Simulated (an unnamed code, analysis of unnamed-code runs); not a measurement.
# Li9S3N (Pm-3m):V_S (site 2), energy along the line between two charge states (+1/0), part 2 of 2

How strongly does a change of charge at V_S (site 2) couple to the lattice of Li9S3N (Pm-3m)? We take a cell of 208 host atoms with 1 S taken out, with the states relaxed beforehand.

unnamed code; plane-wave PAW DFT, PBEsol; two charge states of a defect supercell on the line between their minima, with what follows for optical transitions and capture.

So far. Step 3 (The two energy curves): On a common scale the upper curve is charge +1 with an electron at the conduction bottom, so its minimum is set 1.16 eV (gap less level) over that of charge 0. Step 4 (Configuration-coordinate diagram): ΔQ = 1.329 amu½ Å, ΔR = 0.467 Å, so the mode's mass is 8.1 amu.

### Step 5. Vertical changes of charge, corrected

In an optical transition the ions can't follow, so only the electrons screen the change of charge; place-levels corrects the end points with that in mind.

File cc1.vertical.yaml:

```yaml
host:
  run: host.point.run
  levels_from: { run: edges.point.run }
states: [qp1_M1.point.run, q0.point.run]
geometry_from:
  qp1_M1.point.run: qp1_M1.relax_smeared.run
  q0.point.run: q0.relax_smeared.run
  host.point.run: host.relax.run
  cc1.qp1_M1.l1.run: qp1_M1.relax_smeared.run
  cc1.q0.l0.run: q0.relax_smeared.run
chemical_potentials:
  S:
    energy: -884.879081
    dataset: "<sha256 of the dataset>"
epsilon: 4.54
static_epsilon: 11.18
vertical:
  - { from: cc1.qp1_M1.l1.run, to: cc1.q0.l1.run, alignment: { sites: { defect_position: [0.25, 0.75, 0.5] } } }
  - { from: cc1.q0.l0.run, to: cc1.qp1_M1.l0.run, alignment: { sites: { defect_position: [0.25, 0.75, 0.5] } } }
```

Run with:

```console
$ dft place-levels cc1.vertical.yaml -- --threads 4 --pin off --max-ram 15073MiB
```

The job ended after 0.79 s (4 threads of Arm Neoverse V1, shared host).

Vertical changes of charge, corrected (eV). The first two columns give the cost with the electron taken from or given to that edge; the vertical level is the first column, with its sign turned where an electron leaves. One-particle levels count from the valence top, with their correction in brackets; a star marks one that the program finds not clear of the host's bands.

```
charges  cost, electron at the valence top  cost, electron at the conduction bottom  correction  one-particle level, first charge  second charge
+1 to 0                               1.69                                    -0.67        0.13                      1.39 (-0.18)   2.07 (+0.44)
0 to +1                              -0.65                                     1.72        0.25                      1.17 (+0.08)   0.26 (-0.57)
```

### Step 6. Orbitals for the electron–phonon coupling

The coupling needs overlaps of orbitals at neighbouring structures, which the program takes from norm-conserving runs with a tight threshold. They are made at the minimum of charge 0, the less charged state, and at four steps along the line, two short and two twice as long. The cutoff is set under the files' recommended 1143 eV to save time; its effect on the coupling is not tested here.

The input cc1.nc0/input.yaml has the atoms of cc1.q0.l0/input.yaml; these sections differ:

```yaml
crystal:
  symmetry: { detect: false }
basis:
  xc_grid: 2
  ecutwfc: 820
hamiltonian:
  xc: pbesol
  pseudopotentials: { kind: nc }
scf:
  occupations: { method: fermi_dirac, width: 0.01 }
  max_iter: 120
  lower_state_search: "off"
  n_extra_bands: 104
  convergence: { dr2_threshold: "1.0e-12 eV" }
output:
  orbitals: { bands: [v30, c30], seedname: "../cc1.nc0" }
  eigenstates: { localisation: true }
checkpoint:
  write: "../cc1.nc0.run"
  compress: false
  write_wavefunctions: true
  write_every: 100000
```

Left out against it: crystal.host.

Run with:

```console
$ dft run input.yaml --threads 4 --pin off --max-ram 15073MiB --backend cpu --events-out ev --progress --plain --runs-dir out
```

Wall time 3.9 min (4 threads); peak memory 8 GiB.

Levels next to the filling edge (bands from 0):

```
spin  band  energy (eV)  occupation  spread over (atoms)
both   391        3.419        2.00                 33.9
both   392        3.421        2.00                 40.0
both   393        3.521        2.00                 47.9
both   394        3.527        2.00                 47.2
both   395        3.527        2.00                 47.2
both   396        4.708        2.00                 17.9
both   397        5.933        0.00                174.2
both   398        5.989        0.00                176.9
both   399        6.535        0.00                120.9
both   400        7.086        0.00                 19.1
both   401        7.115        0.00                 35.0
```

The displaced runs:

```
Q (amu½ Å)    outcome  energy less the first (meV)     time
   -0.1976  converged                         8.24  3.8 min
   -0.0988  converged                         2.21  4.1 min
    0.0988  converged                         1.55    4 min
    0.1976  converged                         6.80    4 min
```

### Step 7. The coupling

The slope of the matrix element between the defect level and the band-edge states, along the line, is the coupling that drives capture.

File cc1.yaml:

```yaml
reference: cc1.nc0.orbitals
displaced: [cc1.nc1.orbitals, cc1.nc2.orbitals, cc1.nc3.orbitals, cc1.nc4.orbitals]
states: [v8, c8]
```

Run with:

```console
$ dft overlap-orbitals cc1.yaml
```

Run time: 1.7 s. Hardware: 4 threads.

W = d⟨defect|H|band⟩/dQ in eV amu⁻½ Å⁻¹, root mean square over the states named: the first spread-out states under and over the defect level, with partners within 0.06 eV, five at most; they need not be the host's band edges:

```
 carrier  spin  defect level  edge states     |W|  |W| with the projectors' correction  fit error  slope of the defect level (same unit)
    hole  both            v1     v2 v3 v4  1.7e-4                               1.7e-4     2.0e-7                                  0.483
electron  both            v1        c1 c2  0.0789                               0.0789     6.2e-5                                  0.483
```

The largest couplings of the defect level to single states of the window: c2 (+1.28 eV) 0.11, c7 (+2.52 eV) 0.033, c3 (+1.83 eV) 0.012, c4 (+2.38 eV) 0.0011, c6 (+2.41 eV) 5.1e-4.

### Step 8. Masses of the carriers

A charged centre draws or repels the carrier, by a factor that depends on its mass.

File masses/input.yaml:

```yaml
crystal:
  lattice:
    - [5.4547280184, 0.0, 0.0]
    - [0.0, 5.4547280184, 0.0]
    - [0.0, 0.0, 5.4547280184]
  atoms:
    - { symbol: Li, position: [0.7830372633, 0.2169627367, 0.7830372633] }
    - { symbol: Li, position: [0.2169627367, 0.2169627367, 0.2169627367] }
    - { symbol: Li, position: [0.7830372633, 0.7830372633, 0.7830372633] }
    - { symbol: Li, position: [0.2169627367, 0.7830372633, 0.2169627367] }
    - { symbol: Li, position: [0.7830372633, 0.2169627367, 0.2169627367] }
    - { symbol: Li, position: [0.7830372633, 0.7830372633, 0.2169627367] }
    - { symbol: Li, position: [0.5, 0.5, 0.5] }
    - { symbol: Li, position: [0.2169627367, 0.7830372633, 0.7830372633] }
    - { symbol: Li, position: [0.2169627367, 0.2169627367, 0.7830372633] }
    - { symbol: S, position: [0.5, 0.5, 0.0] }
    - { symbol: S, position: [0.0, 0.5, 0.5] }
    - { symbol: S, position: [0.5, 0.0, 0.5] }
    - { symbol: "N", position: [0.0, 0.0, 0.0] }
basis:
  ecutwfc: 420
  xc_grid: 2
hamiltonian:
  xc: pbesol
kpoints:
  mp_grid: { grid: [5, 5, 5] }
scf:
  occupations: { method: fixed }
  n_extra_bands: 6
  self_checks: high
output:
  eigenstates:
    kpoints:
      - [0.0, 0.0, 0.0]
      - [0.02604441, 0.0, 0.0]
      - [-0.02604441, 0.0, 0.0]
      - [0.0, 0.02604441, 0.0]
      - [0.0, -0.02604441, 0.0]
      - [0.0, 0.0, 0.02604441]
      - [0.0, 0.0, -0.02604441]
      - [0.0, 0.0, 0.0]
      - [0.02604441, 0.0, 0.0]
      - [-0.02604441, 0.0, 0.0]
      - [0.0, 0.02604441, 0.0]
      - [0.0, -0.02604441, 0.0]
      - [0.0, 0.0, 0.02604441]
      - [0.0, 0.0, -0.02604441]
checkpoint:
  read: "../edges.run"
```

Run with:

```console
$ dft run input.yaml --threads 4 --pin off --max-ram 15073MiB --backend cpu --events-out ev --progress --plain --runs-dir out
```

The job ended after 1.4 s (4 threads; peak memory 0.46 GiB; 5 s of CPU time).

Second differences of the edge levels at 0.03 Å⁻¹, averaged as inverse masses over directions and degenerate bands, give 0.37 mₑ for electrons and 0.96 mₑ for holes (no spin–orbit coupling). They enter the Sommerfeld factor and the thermal velocity alone.

### Step 9. Capture of an electron, charge +1 to 0

The curves, the energy released (gap less level) and the coupling give the rate of capture by emission of many phonons. The lines are broadened by 0.8 of the final state's quantum from a parabola through all points (the command fits its own curves, starred points included); the degeneracy counts equivalent final structures from the two point groups.

File cc1.electron.yaml:

```yaml
curves:
  runs:
    initial: [cc1.qp1_M1.lm0.4.run, cc1.qp1_M1.l0.run, cc1.qp1_M1.l0.5.run, cc1.qp1_M1.l1.run, cc1.qp1_M1.l1.4.run]
    final: [cc1.q0.lm0.4.run, cc1.q0.l0.run, cc1.q0.l0.5.run, cc1.q0.l1.run, cc1.q0.l1.4.run]
energy_released: "1.164 eV"
coupling: 0.0789
coupling_at: final
degeneracy: 1
carrier:
  effective_mass: 0.367
  charge_ratio: -1
  epsilon: 11.18
temperatures: [100, 150, 300, 350, 500, 600]
broadening: "29.8 meV"
```

Run with:

```console
$ dft capture-carriers cc1.electron.yaml
```

The job ended after 0.48 s (4 threads).

The same call with one choice changed, at 300 K:

```
                                                                change  C (cm³/s)  ratio to the first
                                                                  none   1.26e-14                   1
1.364 eV released, off the level's value on purpose (wrong on purpose)   4.10e-19              3.3e-5
                  a broadening of 0.1 phonon quanta (wrong on purpose)   6.88e-15                0.55
                                     a broadening of 0.5 phonon quanta   7.07e-15                0.56
```

### Step 10. Capture of a hole, charge 0 to +1

The curves, the energy released (the level) and the coupling give the rate of capture by emission of many phonons. The lines are broadened by 0.8 of the final state's quantum from a parabola through all points (the command fits its own curves, starred points included); the degeneracy counts equivalent final structures from the two point groups.

File cc1.hole.yaml:

```yaml
curves:
  runs:
    initial: [cc1.q0.lm0.4.run, cc1.q0.l0.run, cc1.q0.l0.5.run, cc1.q0.l1.run, cc1.q0.l1.4.run]
    final: [cc1.qp1_M1.lm0.4.run, cc1.qp1_M1.l0.run, cc1.qp1_M1.l0.5.run, cc1.qp1_M1.l1.run, cc1.qp1_M1.l1.4.run]
energy_released: "1.202 eV"
coupling: 0.000166
coupling_at: initial
degeneracy: 1
carrier:
  effective_mass: 0.964
  charge_ratio: 0
  epsilon: 11.18
temperatures: [150, 250, 300, 350, 500, 700]
broadening: "33.3 meV"
```

Run with:

```console
$ dft capture-carriers cc1.hole.yaml
```

The job ended after 0.47 s (4 threads).

### Step 11. Outcome

| Property | Result |
| --- | --- |
| level (plus 1/0) above the valence top | 1.20 eV |
| ΔQ | 1.33 amu½ Å |
| relaxation energy of charge plus 1 | 0.36 eV |
| relaxation energy of charge 0 | 0.30 eV |
| effective phonon of charge 0 | 37 meV |
| Huang–Rhys factor of charge 0 | 8.1 |
| vertical level, plus 1 to 0 | 1.69 eV above the valence top |
| vertical level, 0 to plus 1 | 0.65 eV above the valence top |
| coupling to the filled band states v2 v3 v4 | 1.7e-4 eV amu⁻½ Å⁻¹ |
| coupling to the empty band states c1 c2 | 0.079 eV amu⁻½ Å⁻¹ |

A change of charge +1/0 moves the atoms by ΔQ = 1.33 amu½ Å and the cell's lattice takes up 0.36 eV (charge +1) and 0.30 eV (charge 0). From the lower to the upper state's minimum the largest moves are 0.12 to 0.13 Å, by 8 Li atoms, 2.5 Å from the defect's centre. From the cell's curves alone, an electron falling from the conduction bottom emits at 0.86 eV, and lifting it back takes 1.53 eV. For +1 to 0, the corrected one-particle levels (1.39 and 2.07 eV) miss the vertical level from total energies (1.69 eV) by up to 0.38 eV; PBEsol's curvature in the occupation and the error of the finite-size corrections both go into that miss. For 0 to +1, the corrected one-particle levels (1.17 and 0.26 eV) miss the vertical level from total energies (0.65 eV) by up to 0.53 eV; PBEsol's curvature in the occupation and the error of the finite-size corrections both go into that miss. With the corrections the emission is 0.67 eV, not 0.86: the difference comes from what the ions beyond the cell would take up later and the corrections and alignments at the two structures. The electron coefficient changes by a factor of 0.56 with a broadening of 0.5 phonon quanta. Capture of an electron releases 1.16 eV, and the run prints C = 1.3e-14 cm³/s at 300 K. It leaves out the ions beyond the cell, which in this polar host take up energy too and can raise a small rate by many orders of magnitude, so no verdict rests on it. Along this line the defect level barely couples to the filled band states taken, so the printed hole coefficient (4.4e-16 cm³/s at 300 K) isn't taken as a result: other states of the band, or modes off this line, can couple more. One coordinate stands for all modes. Where the curves cross high up or not at all, a rate falls steeply with the energy released, so the functional's gap error can move it by orders of magnitude. Ions beyond the cell can't answer the change of charge, so relaxation energies and S on the line, which come from uncorrected cell energies, are too small in ionic hosts, in small cells by a factor that can pass two. The runs told in this session's steps took 42 min of wall time together, on 4 threads. Limits: PBEsol makes the gap too small and tends to spread out bound carriers.

[Logs are printed without paths, hosts, clocks, repeated set-up lines and the standing remarks that a program may print on its own settings, such as how far it seeks lower states.]

[Hosts, paths, dates, database ids (printed as entryN), source tags and the programs' standing remarks are cut or masked in the printed files.]

[For some hosts the program warned that the k-mesh of the response run may be too coarse for force constants and the static dielectric constant; such warnings are not shown here.]
